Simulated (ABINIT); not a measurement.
# AgBr (Fm-3m): changed settings of a GW run in ABINIT, part 2 of 2

Aim: change inputs of a GW run on AgBr (Fm-3m) and see what moves.

ABINIT 10.8.3; LDA and many-body steps on it, plane waves. Known limits of the many-body steps: not at the basis limit; d shell near the gap, gap tends to lie low; no spin-orbit coupling; coarse k mesh.

So far. Step 2 (Screening, 4×4×4 mesh, 70 bands, screening to 141.5 eV): Local fields lower ε∞ by 7 %. On a Γ-centred mesh this coarse the value itself is usually too large, while a short band sum pulls it down. Step 3 (Base): The gap on the mesh goes from 0.37 eV to 1.65 eV, a correction of +1.27 eV.

The database entry behind the starting cell differs from later determinations by our own check (about 0.6 % short of the room-temperature cell), so it need not match the best structure at ambient conditions.

## Step 4: Smaller part of the screening matrix

Level of this step: G0W0 on LDA, plane waves, norm-conserving pseudopotentials (ABINIT).

File run.abi:

```
acell 3*1.0 Angstrom
rprim 
  -0.000000000000 2.870150000000 2.870150000000
  2.870150000000 0.000000000000 2.870150000000
  2.870150000000 2.870150000000 0.000000000000
ntypat 2
znucl 47 35
natom 2
typat 1 2
xred 
  0.000000000000 0.000000000000 0.000000000000
  0.500000000000 0.500000000000 0.500000000000
pp_dirpath "pseudos"
pseudos "Ag.upf, Br.upf"
ecut 39
ngkpt 4 4 4
nshiftk 1
shiftk 0 0 0
kptopt 1
chksymbreak 0
istwfk *1
occopt 1
irdwfk 1
optdriver 4
nband 70
gwcalctyp 0
ecutsigx 39
symsigma 1
nkptgw 2
kptgw 
  0.5000000000 0.0000000000 0.0000000000
  0.0000000000 0.0000000000 0.0000000000
bdgw 
  12 15
  11 17
ecuteps 2.6
irdscr 1
ppmodel 1
indata_prefix "in"
outdata_prefix "out"
tmpdata_prefix "tmp"
```

The run is started by

```console
OMP_NUM_THREADS=1 mpirun -n 4 abinit run.abi > log
```

The log of the run:

```text
.Version 10.8.3 of ABINIT. v10.8.2 released Aug 2026.

 Symmetries : space group Fm -3 m (#225); Bravais cF (face-center cubic)
[... echo of the input left out ...]
== DATASET  1 ==================================================================
-   mpi_nproc: 4, omp_nthreads: 1 (-1 if OMP is not activated)

--- !DatasetInfo
iteration_state: {dtset: 1, }
dimensions: {natom: 2, nkpt: 8, mband: 70, nsppol: 1, nspinor: 1, nspden: 1, mpw: 3727, }
cutoff_energies: {ecut:  39.0, pawecutdg:  -1.0, }
electrons: {nelect:   2.60000000E+01, charge:   0.00000000E+00, occopt:   1.00000000E+00, tsmear:   1.00000000E-02, }

 SIGMA: Calculation of the GW corrections

 Based on a program developped by R.W. Godby, V. Olevano, G. Onida, and L. Reining.
 Incorporated in ABINIT by V. Olevano, G.-M. Rignanese, and M. Torrent.
.Using double precision arithmetic ; gwpc =  8

[... cell and pseudopotentials left out ...]
--------------------------------------------------------------------------------

 ==== K-mesh for the wavefunctions ====
 Number of points in the irreducible wedge :     8
[... list of points left out ...]
 Together with 48 symmetry operations and time-reversal symmetry
 yields    64 points in the full Brillouin Zone.

 ==== Q-mesh for screening function ====
 Number of points in the irreducible wedge :     8
[... list of points left out ...]
 Together with 48 symmetry operations and time-reversal symmetry
 yields    64 points in the full Brillouin Zone.

 vcoul_init : cutoff-mode = AUXILIARY_FUNCTION
 q-points for optical limit:   1
     1)      0.000010    0.000020    0.000030
 setmesh: FFT mesh size selected  =    45x   45x   45
          total number of points  =        91125

 Number of electrons calculated from density =   26.0000; Expected =   26.0000
[...]
number of omega for Sigma on real axis              0
 max omega for Sigma on real axis  [eV]           0.00
 zcut for avoiding poles [eV]                     0.10

 EPSILON^-1 parameters (SCR file):
 dimension of the eps^-1 matrix on file            169
 dimension of the eps^-1 matrix used                59
 number of plane-waves for wavefunctions          3719
 number of bands                                    70
 number of q-points in IBZ                           8
 number of frequencies                               2
 number of real frequencies                          1
 number of imag frequencies                          1

 matrix elements of self-energy operator (all in [eV])

 Perturbative Calculation

--- !SelfEnergy_ee
iteration_state: {dtset: 1, }
kpoint     : [   0.500,    0.000,    0.000, ]
spin       : 1
KS_gap     :    3.498
QP_gap     :    4.604
Delta_QP_KS:    1.107
data: !SigmaeeData |
     Band     E0 <VxcDFT>   SigX SigC(E0)      Z dSigC/dE  Sig(E)    E-E0       E
       12   4.680 -19.533 -23.873   3.639   0.802  -0.247 -20.095  -0.562   4.118
       13   4.680 -19.533 -23.873   3.639   0.802  -0.247 -20.095  -0.562   4.118
       14   8.177  -9.321  -4.844  -3.821   0.831  -0.204  -8.776   0.544   8.722
[...]
--- !SelfEnergy_ee
iteration_state: {dtset: 1, }
kpoint     : [   0.000,    0.000,    0.000, ]
spin       : 1
KS_gap     :    2.306
QP_gap     :    3.634
Delta_QP_KS:    1.328
data: !SigmaeeData |
     Band     E0 <VxcDFT>   SigX SigC(E0)      Z dSigC/dE  Sig(E)    E-E0       E
[...]
16  14.535 -11.722  -6.604  -4.245   0.815  -0.227 -11.010   0.712  15.247
       17  14.535 -11.722  -6.604  -4.245   0.815  -0.227 -11.010   0.712  15.247

== END DATASET(S) ==============================================================
================================================================================

 -outvars: echo values of variables after computation  --------
           etotal      0.0000000000E+00
            nband          70
             nkpt           8
          spgroup         225
 [... the other variables as echoed above ...]

 Calculation completed.
```

Numbers from this step:

- G0W0 gap on the points computed: 1.682 eV
- starting gap on the mesh: 0.3744 eV
- k of the valence top: 0.5, 0, 0
- k of the conduction bottom: 0, 0, 0
- Z at the valence top: 0.802
- Z at the conduction bottom: 0.825
- least direct G0W0 gap on the computed points: 3.634 eV

## Step 5: More bands than the file holds

run.abi, as its differences from that of step 4:

```diff
@@ -24,3 +24,3 @@
 optdriver 4
-nband 70
+nband 462
 gwcalctyp 0
@@ -35,3 +35,3 @@
   11 17
-ecuteps 2.6
+ecuteps 5.2
 irdscr 1
```

The log of the run:

```text
.Version 10.8.3 of ABINIT. v10.8.2 released Aug 2026.

 Symmetries : space group Fm -3 m (#225); Bravais cF (face-center cubic)
================================================================================
 Values of the parameters that define the memory need of the present run
     intxc =       0    ionmov =       0      iscf =       7    lmnmax =       6
     lnmax =       6     mgfft =      45  mpssoang =       3    mqgrid =    3001
     natom =       2  nloc_mem =       1    nspden =       1   nspinor =       1
    nsppol =       1      nsym =      48    n1xccc =    2501    ntypat =       2
    occopt =       1   xclevel =       1
-    mband =         462        mffmem =           1         mkmem =           2
       mpw =        3727          nfft =       91125          nkpt =           8
================================================================================
  Rough estimation (10% accuracy) of disk space for files :
================================================================================

--------------------------------------------------------------------------------
------------- Echo of variables that govern the present computation ------------
--------------------------------------------------------------------------------
 -outvars: echo values of preprocessed input variables --------
            acell      1.8897261259E+00  1.8897261259E+00  1.8897261259E+00 Bohr

             bdgw          12      15      11      17
      chksymbreak           0
             ecut      3.90000000E+01 Hartree
          ecuteps      5.20000000E+00 Hartree
         ecutsigx      3.90000000E+01 Hartree
          ecutwfn      3.90000000E+01 Hartree
-          fftalg         312
           irdscr           1
           irdwfk           1

[...]
SIGMA: Calculation of the GW corrections

 Based on a program developped by R.W. Godby, V. Olevano, G. Onida, and L. Reining.
 Incorporated in ABINIT by V. Olevano, G.-M. Rignanese, and M. Torrent.
.Using double precision arithmetic ; gwpc =  8

 Real(R)+Recip(G) space primitive vectors, cartesian coordinates (Bohr,Bohr^-1):
 R(1)=  0.0000000  5.4237974  5.4237974  G(1)= -0.0921863  0.0921863  0.0921863
 R(2)=  5.4237974  0.0000000  5.4237974  G(2)=  0.0921863 -0.0921863  0.0921863
 R(3)=  5.4237974  5.4237974  0.0000000  G(3)=  0.0921863  0.0921863 -0.0921863
 Unit cell volume ucvol=  3.1910998E+02 bohr^3
 Angles (23,13,12)=  6.00000000E+01  6.00000000E+01  6.00000000E+01 degrees

--- Pseudopotential description ------------------------------------------------
- Ag Generated using ONCVPSP code by D. R. Hamann
- 47.00000  19.00000  180309                  znucl, zion, pspdat
12 -1012 2 -1 1484                            pspcod,pspxc,lmax,lloc,mmax
     nproj     2     2     2
  pspatm : epsatm=   27.75151743
         --- l  ekb(1:nproj) -->
[...]
pspatm: atomic psp has been read  and splines computed

- Br Generated using ONCVPSP code by D. R. Hamann
- 35.00000   7.00000  180309                  znucl, zion, pspdat
12 -1012 2 -1 1084                            pspcod,pspxc,lmax,lloc,mmax
     nproj     2     2     2
  pspatm : epsatm=   10.24179696
         --- l  ekb(1:nproj) -->
[...]
1    5.485988    0.898697
             2    2.423121    0.400160
 pspatm: atomic psp has been read  and splines computed

   9.87826174E+02                                ecore*ucvol(ha*bohr**3)
--------------------------------------------------------------------------------

--- !ERROR
message: |
    Number of bands stored WFK file is less than required.
    WFK mband: 162, self-energy nband: 462

--- !ERROR
message: |
    Number of bands stored WFK file is less than required.
    WFK mband: 162, self-energy nband: 462

--- from the log ---
Number of bands stored WFK file is less than required.
    WFK mband: 162, self-energy nband: 462
```

The run stopped with an error.

The program's words: Number of bands stored WFK file is less than required. WFK mband: 162, self-energy nband: 462

The fault put into this input: more bands than the file holds.

## Step 6: The runs together

| run | mesh | bands | screening cutoff (eV) | DFT gap (eV) | gap on the mesh (eV) | direct (eV) | ε∞ used |
| --- | --- | --- | --- | --- | --- | --- | --- |
| base | 4×4×4 | 70 | 141.5 | 0.374 | 1.648 | 3.686 | 7.75 |
| smaller part of the screening matrix | 4×4×4 | 70 | 70.7 | 0.374 | 1.682 | 3.634 | 7.75 |

## Step 7: Outcome

```json
{"base": "1.648 eV", "smaller part of the screening matrix": "1.682 eV", "known limits": "not at the basis limit; d shell near the gap, gap tends to lie low; no spin-orbit coupling; coarse k mesh"}
```

What this shows: Smaller part of the screening matrix: +0.034 eV against base (keys changed: ecuteps). Bands and cutoff are finite, so the gap is not at the basis limit. The miss can reach some tenths of an eV and take either sign; the mesh is an error of its own. In the G0W0 runs levels were corrected at 2 k points alone, so a gap called «on the mesh» is the least over those, and an edge elsewhere would be missed. The 4×4×4 mesh is coarse for this cell, which bears on the long-range parts of exchange and screening. A d shell, filled or nearly so, lies near the gap. One-shot GW converges very slowly in bands there, not always from below, and on a semilocal start the gap tends to come out low; starts rich in exact exchange can overshoot instead. The many-body steps are scalar-relativistic: spin-orbit coupling is not in them.

[Paths, hosts, dates, memory and timing lines, banners, echoed tables and standing remarks are left out of the program output.]

[Logs are printed without paths, hosts, clocks, repeated set-up lines and the standing remarks that a program may print on its own settings, such as how far it seeks lower states.]

[Runs of the session that timed out or met a known fault of the program may be left out.]

[Hosts, paths, dates, database ids (printed as entryN), source tags and the programs' standing remarks are cut or masked in the printed files.]

[G0W0 gaps are taken among the corrected bands and points alone; a level outside them can change the order at an edge.]

[Where the unnamed code stands beside ABINIT at settings called matched, ABINIT's density can come from a denser mesh and the files from another edition; pairs whose starting gaps differed by over 0.03 eV were left out, so agreement reads better than it is.]
